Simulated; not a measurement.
**ZnCl2 (model structure): convergence and level of theory in optics**

Aim: to see which settings the spectrum of ZnCl2 (model structure) depends on, and what each costs. The cell was made here by substitution or stacking, whether or not such a phase is known.

Calculated with an electronic-structure code; DFT, PBE, plane-wave PAW, default files, scalar-relativistic, independent-particle optical response without local fields.

## 1. Starting point

The cell holds 3 atoms: 1 Zn and 2 Cl. Cell: a = 3.638 Å, b = 3.638 Å, c = 29.221 Å, α = 90.0°, β = 90.0°, γ = 60.2°. All Cd replaced by Zn in a single layer of CdCl2. Vacuum lies along c. The height across the vacuum is the one that the program set for its solve, not the one typed.

## 2. Relaxation

Spectra hang on bond lengths, so the cell is first brought to its minimum.

This step: DFT, PBE, plane-wave PAW, default files, scalar-relativistic, relaxation.

File input.yaml:

```yaml
crystal:
  lattice:
    - [3.63839515, 0.0, 0.0]
    - [1.80702624, 3.15763662, 0.0]
    - [0.0, 0.0, 18.87396684]
  atoms:
    - { symbol: Zn, position: [0.66717091, 0.66549302, 0.5] }
    - { symbol: Cl, position: [0.0, 0.0, 0.57180388] }
    - { symbol: Cl, position: [0.33434183, 0.33098603, 0.42819612] }
  periodic: [true, true, false]
kpoints:
  mp_grid: { grid: [7, 7, 1] }
scf:
  occupations: { method: fermi_dirac, width: 0.05 }
hamiltonian:
  xc: pbe
  pseudopotentials: { kind: paw }
output:
  forces: true
  stress: true
relax:
  f_tol: 0.02
  max_steps: 50
  cell: {}
```

Started as:

```console
$ dft run input.yaml --threads 4 --pin off --max-ram 8192MiB --backend cpu --events-out ev --progress --plain --runs-dir out
```

Numbers of over 12 decimals in the logs are rounded to 6 here.

Output:

```text
[...]
F+E_penalty+E_count = -5481.28737433 eV   max|allowed force component| = 1.565e-3 eV/Å   (the final SCF, on the basis selected at the relaxed cell)
  cell:  # Å, volume = 328.1657 Å³
    - [3.601202, 0.00465458, 0]
    - [1.792593, 3.120863, 0]
    - [0, 0, 29.220896]
  atoms:
    - { symbol: Zn, position: [0.667171, 0.665493, 0.322953] }
    - { symbol: Cl, position: [-6.18265576110891e-6, -0.00116395, 0.369763] }
    - { symbol: Cl, position: [0.334348, 0.332150, 0.276143] }
[key lines of the parts left out:]
SCF converged after 6 iterations
Free energy (F): -5481.287374 eV
Fermi energy:    -5.593061 eV
P = ½ c Tr σ = 0.0025 N/m
```

The job ended after 5.9 s (4 threads of AMD EPYC 9R45, shared host; peak memory 0.72 GiB; 20 s of CPU time).

With the open boundary the program solves in a cell lengthened to 29.2 Å along the normal; volumes below are of that cell.

The steps of the relaxation:

| step | energy less that of the first step (eV) | largest force component (eV/Å) | volume (Å³) |
| --- | --- | --- | --- |
| 1 | 0.0000 | 0.0235 | 335.71 |
| 2 | -0.0040 | 0.0380 | 331.75 |
| 3 | 0.0035 | 0.2611 | 326.59 |
| 4 | -0.0054 | 0.0031 | 329.23 |
| 5 | -0.0056 | 0.0016 | 328.17 |
| 6* | -0.0051 | 0.0016 | 328.17 |

Relaxation steps marked * repeat the geometry before them on a plane-wave basis chosen anew for their cell, so energy and pressure can jump there. Relaxation step 3 was tried and not accepted.

Forces are held to the 2 operations that the run works with; a distortion that breaks them can't arise in this run.

| cell as run | before | after | change |
| --- | --- | --- | --- |
| a (Å) | 3.638 | 3.601 | -1.0 % |
| b (Å) | 3.638 | 3.599 | -1.1 % |
| γ (°) | 60.22 | 60.05 | -0.3 % |

The atoms that moved most (Å, along periodic axes as changes of fractional coordinates times the final cell, across vacuum about the mean position):

| atom | dx | dy | dz | length |
| --- | --- | --- | --- | --- |
| Cl2 | -0.002 | -0.004 | 0.013 | 0.013 |
| Cl3 | 0.002 | 0.004 | -0.013 | 0.013 |

Final coordinates:

```
Zn Cl
1.0
     3.60120    0.00465    0.00000
     1.79259    3.12086    0.00000
     0.00000    0.00000   29.22090
Zn Cl
1 2
Direct
  0.66717 0.66549 0.32295
  0.99999 0.99884 0.36976
  0.33435 0.33215 0.27614
```

The relaxation ends with a largest force component of 0.0016 eV/Å.

## 3. Spectrum

The spectrum is a sum over vertical transitions between filled and empty bands at the fixed density, so many empty bands are needed.

This step: DFT, PBE, plane-wave PAW, default files, scalar-relativistic, independent-particle optical response without local fields.

File input.yaml:

```yaml
crystal:
  lattice:
    - [3.6012016533, 0.0046545764, 0.0]
    - [1.7925934582, 3.1208632398, 0.0]
    - [0.0, 0.0, 17.74]
  atoms:
    - { symbol: Zn, position: [0.6671709133, 0.6654930167, 0.5] }
    - { symbol: Cl, position: [-6.1827e-06, -0.0011639542, 0.5771039096] }
    - { symbol: Cl, position: [0.3343480093, 0.3321499875, 0.4228960904] }
kpoints:
  mp_grid: { grid: [7, 7, 1] }
scf:
  occupations: { method: fixed }
hamiltonian:
  xc: pbe
  pseudopotentials: { kind: paw }
output:
  optics:
    e_range: [0, 15]
    de: 0.05
    sigma: 0.2
    nscf_kmesh: { grid: [18, 18, 1] }
    bands: { spectra_wanted_up_to: 15 }
```

Output:

```text
[...]
Crystal: 3 atoms, lattice volume = 199.229 Å³
Basis set: ecut = 420 eV, 3871 PW (Γ)
Bands: 17, of which v1, the nominal top of the filled ones, is band 13 counted from 1 (12 counted from 0)
[...]
k-points: 25 of 49
[...]
SCF 1 converged in 9 iterations: F = -5481.287411 eV  dr2 = 1.22e-12
[...]
SCF converged after 9 iterations
Free energy (F): -5481.287411 eV
[...]
Fermi energy:    -4.387301 eV
[...]
(head of the table of spectra)
# eps_inf(xx yy zz) = 2.019505 2.019509 1.898564
# eps_inf_bands = all
# eps_inf_summed_bands(xx yy zz) = 1.995757 1.995760 1.874402
# eps_inf_completed(xx yy zz) = 2.019505 2.019509 1.898564
# k_sum = mesh_cells
# eps2_relative_error = 0.0065
# eps_inf_relative_error = 0.0042
# f_sum_n_eff(xx yy zz) = 13.674410 13.674172 13.619045 of n_electrons = 26.000000
# f_sum_n_eff_momentum_only(xx yy zz) = 17.315201 17.314619 17.198198
# n_bands = 47
# n_bands_set_by = photon_energy
# valid_up_to_ev = 19.980868
# evaluated_top_ev = 38.450000
# all_electron_strengths = true
# band_completion = completed
# lanczos_steps = 8
# wanted_up_to_ev = 15.000000
# change_inside_cells = 0.0003 (estimated)
```

Run time: 18 s. Hardware: 4 threads; peak memory 2.2 GiB.

This step gave:

| Property | Result |
| --- | --- |
| static polarisability along x | 1.439 Å |
| onset (0.5 % absorbance, or the direct gap if higher) | 4.700 eV |
| strongest absorbance peak | 7.599 eV |
| peak absorbance | 17.91 % |
| least direct gap on the mesh | 4.477 eV |
| bands summed | 47 |
| spectra valid up to | 19.98 eV |
| program's estimate of the k-sum error in Im epsilon | 0.65 % |
| electrons in the f-sum | 13.67 |

The absorbance of the free sheet, E ∥ x or y has structure finer than the step of the table below, so its rows give means over 0.5 eV, whole bins alone (the curve runs from 0 to 15 eV). Peaks (eV: height): 6.35: 13.6, 7.60: 17.9, 9.25: 12.7, 10.25: 15.0, 11.30: 13.4, 12.65: 9.74.

The absorbance of the free sheet, E ∥ x or y by photon energy; means over each step:

| photon energy (eV) | absorbance of the free sheet, E ∥ x or y (%) |
| --- | --- |
| 4.0 | 5.5e-4 |
| 4.5 | 0.180 |
| 5.0 | 2.26 |
| 5.5 | 3.50 |
| 6.0 | 5.98 |
| 6.5 | 11.7 |
| 7.0 | 8.97 |
| 7.5 | 15.8 |
| 8.0 | 11.6 |
| 8.5 | 6.91 |
| 9.0 | 9.66 |
| 9.5 | 10.9 |
| 10.0 | 12.7 |
| 10.5 | 13.1 |
| 11.0 | 11.4 |
| 11.5 | 11.9 |
| 12.0 | 8.17 |
| 12.5 | 9.08 |
| 13.0 | 7.92 |
| 13.5 | 7.93 |
| 14.0 | 5.66 |
| 14.5 | 6.34 |

## 4. Sum at the mesh points, 18×18×1

Without k·p interpolation the sum runs over the mesh points alone, as most programs do it; it is cheaper and noisier.

Edit input.yaml of step 3 so:

```diff
@@ -22,2 +22,3 @@
     nscf_kmesh: { grid: [18, 18, 1] }
+    kdotp_interpolation: "off"
     bands: { spectra_wanted_up_to: 15 }
```

Output:

```text
[...]
Crystal: 3 atoms, lattice volume = 199.229 Å³
Basis set: ecut = 420 eV, 3871 PW (Γ)
Bands: 17, of which v1, the nominal top of the filled ones, is band 13 counted from 1 (12 counted from 0)
[...]
k-points: 25 of 49
[...]
SCF 1 converged in 9 iterations: F = -5481.287411 eV  dr2 = 1.22e-12
[...]
SCF converged after 9 iterations
Free energy (F): -5481.287411 eV
[...]
Fermi energy:    -4.387301 eV
[...]
(head of the table of spectra)
# eps_inf(xx yy zz) = 2.019487 2.019493 1.898547
# eps_inf_bands = all
# eps_inf_summed_bands(xx yy zz) = 1.995739 1.995744 1.874385
# eps_inf_completed(xx yy zz) = 2.019487 2.019493 1.898547
# k_sum = mesh_points (output.optics.kdotp_interpolation: off)
# eps_inf_relative_error = 0.0017
# f_sum_n_eff(xx yy zz) = 13.672895 13.672828 13.617863 of n_electrons = 26.000000
# f_sum_n_eff_momentum_only(xx yy zz) = 17.311808 17.311841 17.195654
# n_bands = 47
# n_bands_set_by = photon_energy
# valid_up_to_ev = 20.328520
# evaluated_top_ev = 38.100000
# all_electron_strengths = true
# band_completion = completed
# lanczos_steps = 8
# wanted_up_to_ev = 15.000000
```

The job ended after 11 s (4 threads; peak memory 1.7 GiB; 41 s of CPU time).

Read-outs, printed or worked out from the files:

- spectra valid up to: 20.33 eV

The sum runs over mesh points 0.11 Å⁻¹ apart with no interpolation, so peaks are partly noise of the mesh and static values carry its error.

The absorbance of the free sheet has structure finer than the step of the table below, so its rows give means over 0.25 eV, whole bins alone (the curve runs from 0 to 15 eV). Peaks (eV: height): base run 6.350: 13.6, 7.600: 17.9, 9.250: 12.7, 10.250: 15.0, 11.300: 13.4, 12.650: 9.74; sum at the mesh points, 18×18×1 6.350: 13.8, 7.600: 18.1, 9.300: 12.8, 10.250: 15.2, 11.250: 13.5, 12.650: 9.75.

The runs together. Absorbance of the free sheet against photon energy; means over each step:

| photon energy (eV) | base run (%) | sum at the mesh points, 18×18×1 (%) |
| --- | --- | --- |
| 4.00 | 9.7e-5 | 6.8e-5 |
| 4.25 | 0.00830 | 0.00771 |
| 4.50 | 0.117 | 0.110 |
| 4.75 | 0.819 | 0.788 |
| 5.00 | 2.40 | 2.42 |
| 5.25 | 3.16 | 3.14 |
| 5.50 | 3.54 | 3.58 |
| 5.75 | 3.61 | 3.58 |
| 6.00 | 5.09 | 5.10 |
| 6.25 | 11.7 | 11.7 |
| 6.50 | 11.9 | 11.9 |
| 6.75 | 9.33 | 9.48 |
| 7.00 | 8.57 | 8.46 |
| 7.25 | 11.2 | 11.2 |
| 7.50 | 16.7 | 16.8 |
| 7.75 | 16.4 | 16.2 |
| 8.00 | 11.6 | 11.9 |
| 8.25 | 7.14 | 7.12 |
| 8.50 | 6.82 | 6.43 |
| 8.75 | 7.61 | 8.09 |
| 9.00 | 9.39 | 9.09 |
| 9.25 | 12.2 | 12.3 |
| 9.50 | 10.7 | 10.6 |
| 9.75 | 10.3 | 10.3 |
| 10.00 | 12.6 | 12.6 |
| 10.25 | 14.7 | 14.8 |
| 10.50 | 13.0 | 12.9 |
| 10.75 | 11.2 | 11.2 |
| 11.00 | 11.0 | 10.9 |
| 11.25 | 13.1 | 13.2 |
| 11.50 | 12.0 | 11.9 |
| 11.75 | 9.84 | 9.97 |
| 12.00 | 7.96 | 7.87 |
| 12.25 | 7.79 | 7.81 |
| 12.50 | 9.28 | 9.25 |
| 12.75 | 9.19 | 9.24 |
| 13.00 | 7.62 | 7.57 |
| 13.25 | 7.84 | 7.82 |
| 13.50 | 8.16 | 8.22 |
| 13.75 | 6.83 | 6.81 |
| 14.00 | 5.46 | 5.49 |
| 14.25 | 5.53 | 5.49 |
| 14.50 | 6.32 | 6.34 |
| 14.75 | 7.10 | 7.04 |

The static polarisability stays at 1.44 Å and the least direct gap stays at 4.48 eV, in 60 % of the base run's time.

## 5. Norm-conserving files

Norm-conserving potentials need a higher cutoff and treat the core region otherwise than PAW, so they check the potentials.

This step: DFT, PBE, plane waves, norm-conserving files, scalar-relativistic, independent-particle optical response without local fields.

Edit input.yaml of step 4 so:

```diff
@@ -15,3 +15,3 @@
   xc: pbe
-  pseudopotentials: { kind: paw }
+  pseudopotentials: { kind: nc }
 output:
@@ -22,3 +22,2 @@
     nscf_kmesh: { grid: [18, 18, 1] }
-    kdotp_interpolation: "off"
     bands: { spectra_wanted_up_to: 15 }
```

Output:

```text
[...]
Crystal: 3 atoms, lattice volume = 199.229 Å³
Basis set: ecut = 1142.878222 eV, 17393 PW (Γ)
Bands: 21, of which v1, the nominal top of the filled ones, is band 17 counted from 1 (16 counted from 0)
[...]
k-points: 25 of 49
[...]
SCF 1 converged in 8 iterations: F = -6583.259267 eV  dr2 = 5.69e-9
[...]
SCF converged after 8 iterations
Free energy (F): -6583.259267 eV
[...]
Fermi energy:    -4.094221 eV
[...]
(head of the table of spectra)
# eps_inf(xx yy zz) = 2.025519 2.025522 1.905045
# eps_inf_bands = all
# eps_inf_summed_bands(xx yy zz) = 1.999914 1.999918 1.879024
# eps_inf_completed(xx yy zz) = 2.025519 2.025522 1.905045
# k_sum = mesh_cells
# eps2_relative_error = 0.0067
# eps_inf_relative_error = 0.0042
# f_sum_n_eff(xx yy zz) = 14.213848 14.213875 14.152637 of n_electrons = 34.000000
# f_sum_n_eff_momentum_only(xx yy zz) = 19.681507 19.681576 19.630025
# n_bands = 52
# n_bands_set_by = photon_energy
# valid_up_to_ev = 20.298698
# evaluated_top_ev = 148.150000
# band_completion = completed
# lanczos_steps = 13
# wanted_up_to_ev = 15.000000
# change_inside_cells = 0.0003 (estimated)
```

Run time: 2.7 min. Hardware: 4 threads; peak memory 4.5 GiB.

Numbers from this step:

| Quantity | Value |
| --- | --- |
| static polarisability along x | 1.448 Å |
| onset (0.5 % absorbance, or the direct gap if higher) | 4.702 eV |
| strongest absorbance peak | 7.617 eV |
| peak absorbance | 17.97 % |
| least direct gap on the mesh | 4.491 eV |
| bands summed | 52 |
| spectra valid up to | 20.30 eV |
| program's estimate of the k-sum error in Im epsilon | 0.67 % |
| electrons in the f-sum | 14.21 |

The absorbance of the free sheet has structure finer than the step of the table below, so its rows give means over 0.25 eV, whole bins alone (the curve runs from 0 to 15 eV). Peaks (eV: height): base run 6.350: 13.6, 7.600: 17.9, 9.250: 12.7, 10.250: 15.0, 11.300: 13.4, 12.650: 9.74; norm-conserving files 6.350: 13.6, 7.600: 17.9, 9.300: 12.6, 10.250: 15.3, 11.300: 13.5, 12.650: 9.82, 14.750: 7.40.

The runs together. Table of absorbance of the free sheet by photon energy; means over each step:

| photon energy (eV) | base run (%) | norm-conserving files (%) |
| --- | --- | --- |
| 4.00 | 9.7e-5 | 7.4e-5 |
| 4.25 | 0.00830 | 0.00721 |
| 4.50 | 0.117 | 0.112 |
| 4.75 | 0.819 | 0.806 |
| 5.00 | 2.40 | 2.38 |
| 5.25 | 3.16 | 3.14 |
| 5.50 | 3.54 | 3.51 |
| 5.75 | 3.61 | 3.61 |
| 6.00 | 5.09 | 5.06 |
| 6.25 | 11.7 | 11.6 |
| 6.50 | 11.9 | 11.9 |
| 6.75 | 9.33 | 9.29 |
| 7.00 | 8.57 | 8.51 |
| 7.25 | 11.2 | 10.9 |
| 7.50 | 16.7 | 16.5 |
| 7.75 | 16.4 | 16.7 |
| 8.00 | 11.6 | 11.9 |
| 8.25 | 7.14 | 7.23 |
| 8.50 | 6.82 | 6.77 |
| 8.75 | 7.61 | 7.68 |
| 9.00 | 9.39 | 9.28 |
| 9.25 | 12.2 | 12.2 |
| 9.50 | 10.7 | 10.8 |
| 9.75 | 10.3 | 10.3 |
| 10.00 | 12.6 | 12.6 |
| 10.25 | 14.7 | 14.9 |
| 10.50 | 13.0 | 13.4 |
| 10.75 | 11.2 | 11.3 |
| 11.00 | 11.0 | 11.0 |
| 11.25 | 13.1 | 13.2 |
| 11.50 | 12.0 | 12.1 |
| 11.75 | 9.84 | 9.96 |
| 12.00 | 7.96 | 8.04 |
| 12.25 | 7.79 | 7.74 |
| 12.50 | 9.28 | 9.32 |
| 12.75 | 9.19 | 9.33 |
| 13.00 | 7.62 | 7.71 |
| 13.25 | 7.84 | 7.84 |
| 13.50 | 8.16 | 8.22 |
| 13.75 | 6.83 | 7.02 |
| 14.00 | 5.46 | 5.51 |
| 14.25 | 5.53 | 5.46 |
| 14.50 | 6.32 | 6.50 |
| 14.75 | 7.10 | 7.31 |

The static polarisability goes from 1.44 to 1.45 Å, the least direct gap goes from 4.48 to 4.49 eV, the onset stays at 4.70 eV and the strongest peak goes from 7.60 to 7.62 eV, at 9.0 times the base run's time.

## 6. Runs side by side

Times are for 4 threads of AMD EPYC 9R45, shared host. The runs compared:

| no. | run | static polarisability along x (Å) | least direct gap on the mesh (eV) | time | memory (GiB) |
| --- | --- | --- | --- | --- | --- |
| 1 | spectrum | 1.439 | 4.477 | 18 s | 2.2 |
| 2 | sum at the mesh points, 18×18×1 (k not converged) | 1.439 | 4.477 | 11 s | 1.7 |
| 3 | norm-conserving files | 1.448 | 4.491 | 2.7 min | 4.5 |

## 7. Summary of results

```json
{"static polarisability along x": "1.44 Å", "onset (0.5 % absorbance, or the direct gap if higher)": "4.70 eV", "strongest absorbance peak": "7.60 eV", "peak absorbance": "17.9 %"}
```

The static polarisability changes by under 1 % in “norm-conserving files” and “sum at the mesh points, 18×18×1”. In the base run the highest peak of the absorbance is 17.9 % of normally incident light, at 7.60 eV (E ∥ x, up to 15 eV). Excitons and phonon-assisted transitions are missing, and so are local fields; PBE gaps are as a rule too small, which pulls the onset down and the polarisability up. In the base run ε includes the program's bounded estimate of what the bands above those summed add. In the base run the cell is 17.7 Å high, and the in-plane polarisability is (ε − 1) times that height over 4π; a run in another cell uses its own height.

[Logs are printed without paths, hosts, clocks, repeated set-up lines and the standing remarks that a program may print on its own settings, such as how far it seeks lower states.]

[Hosts, paths, dates, database ids (printed as entryN), source tags and the programs' standing remarks are cut or masked in the printed files.]
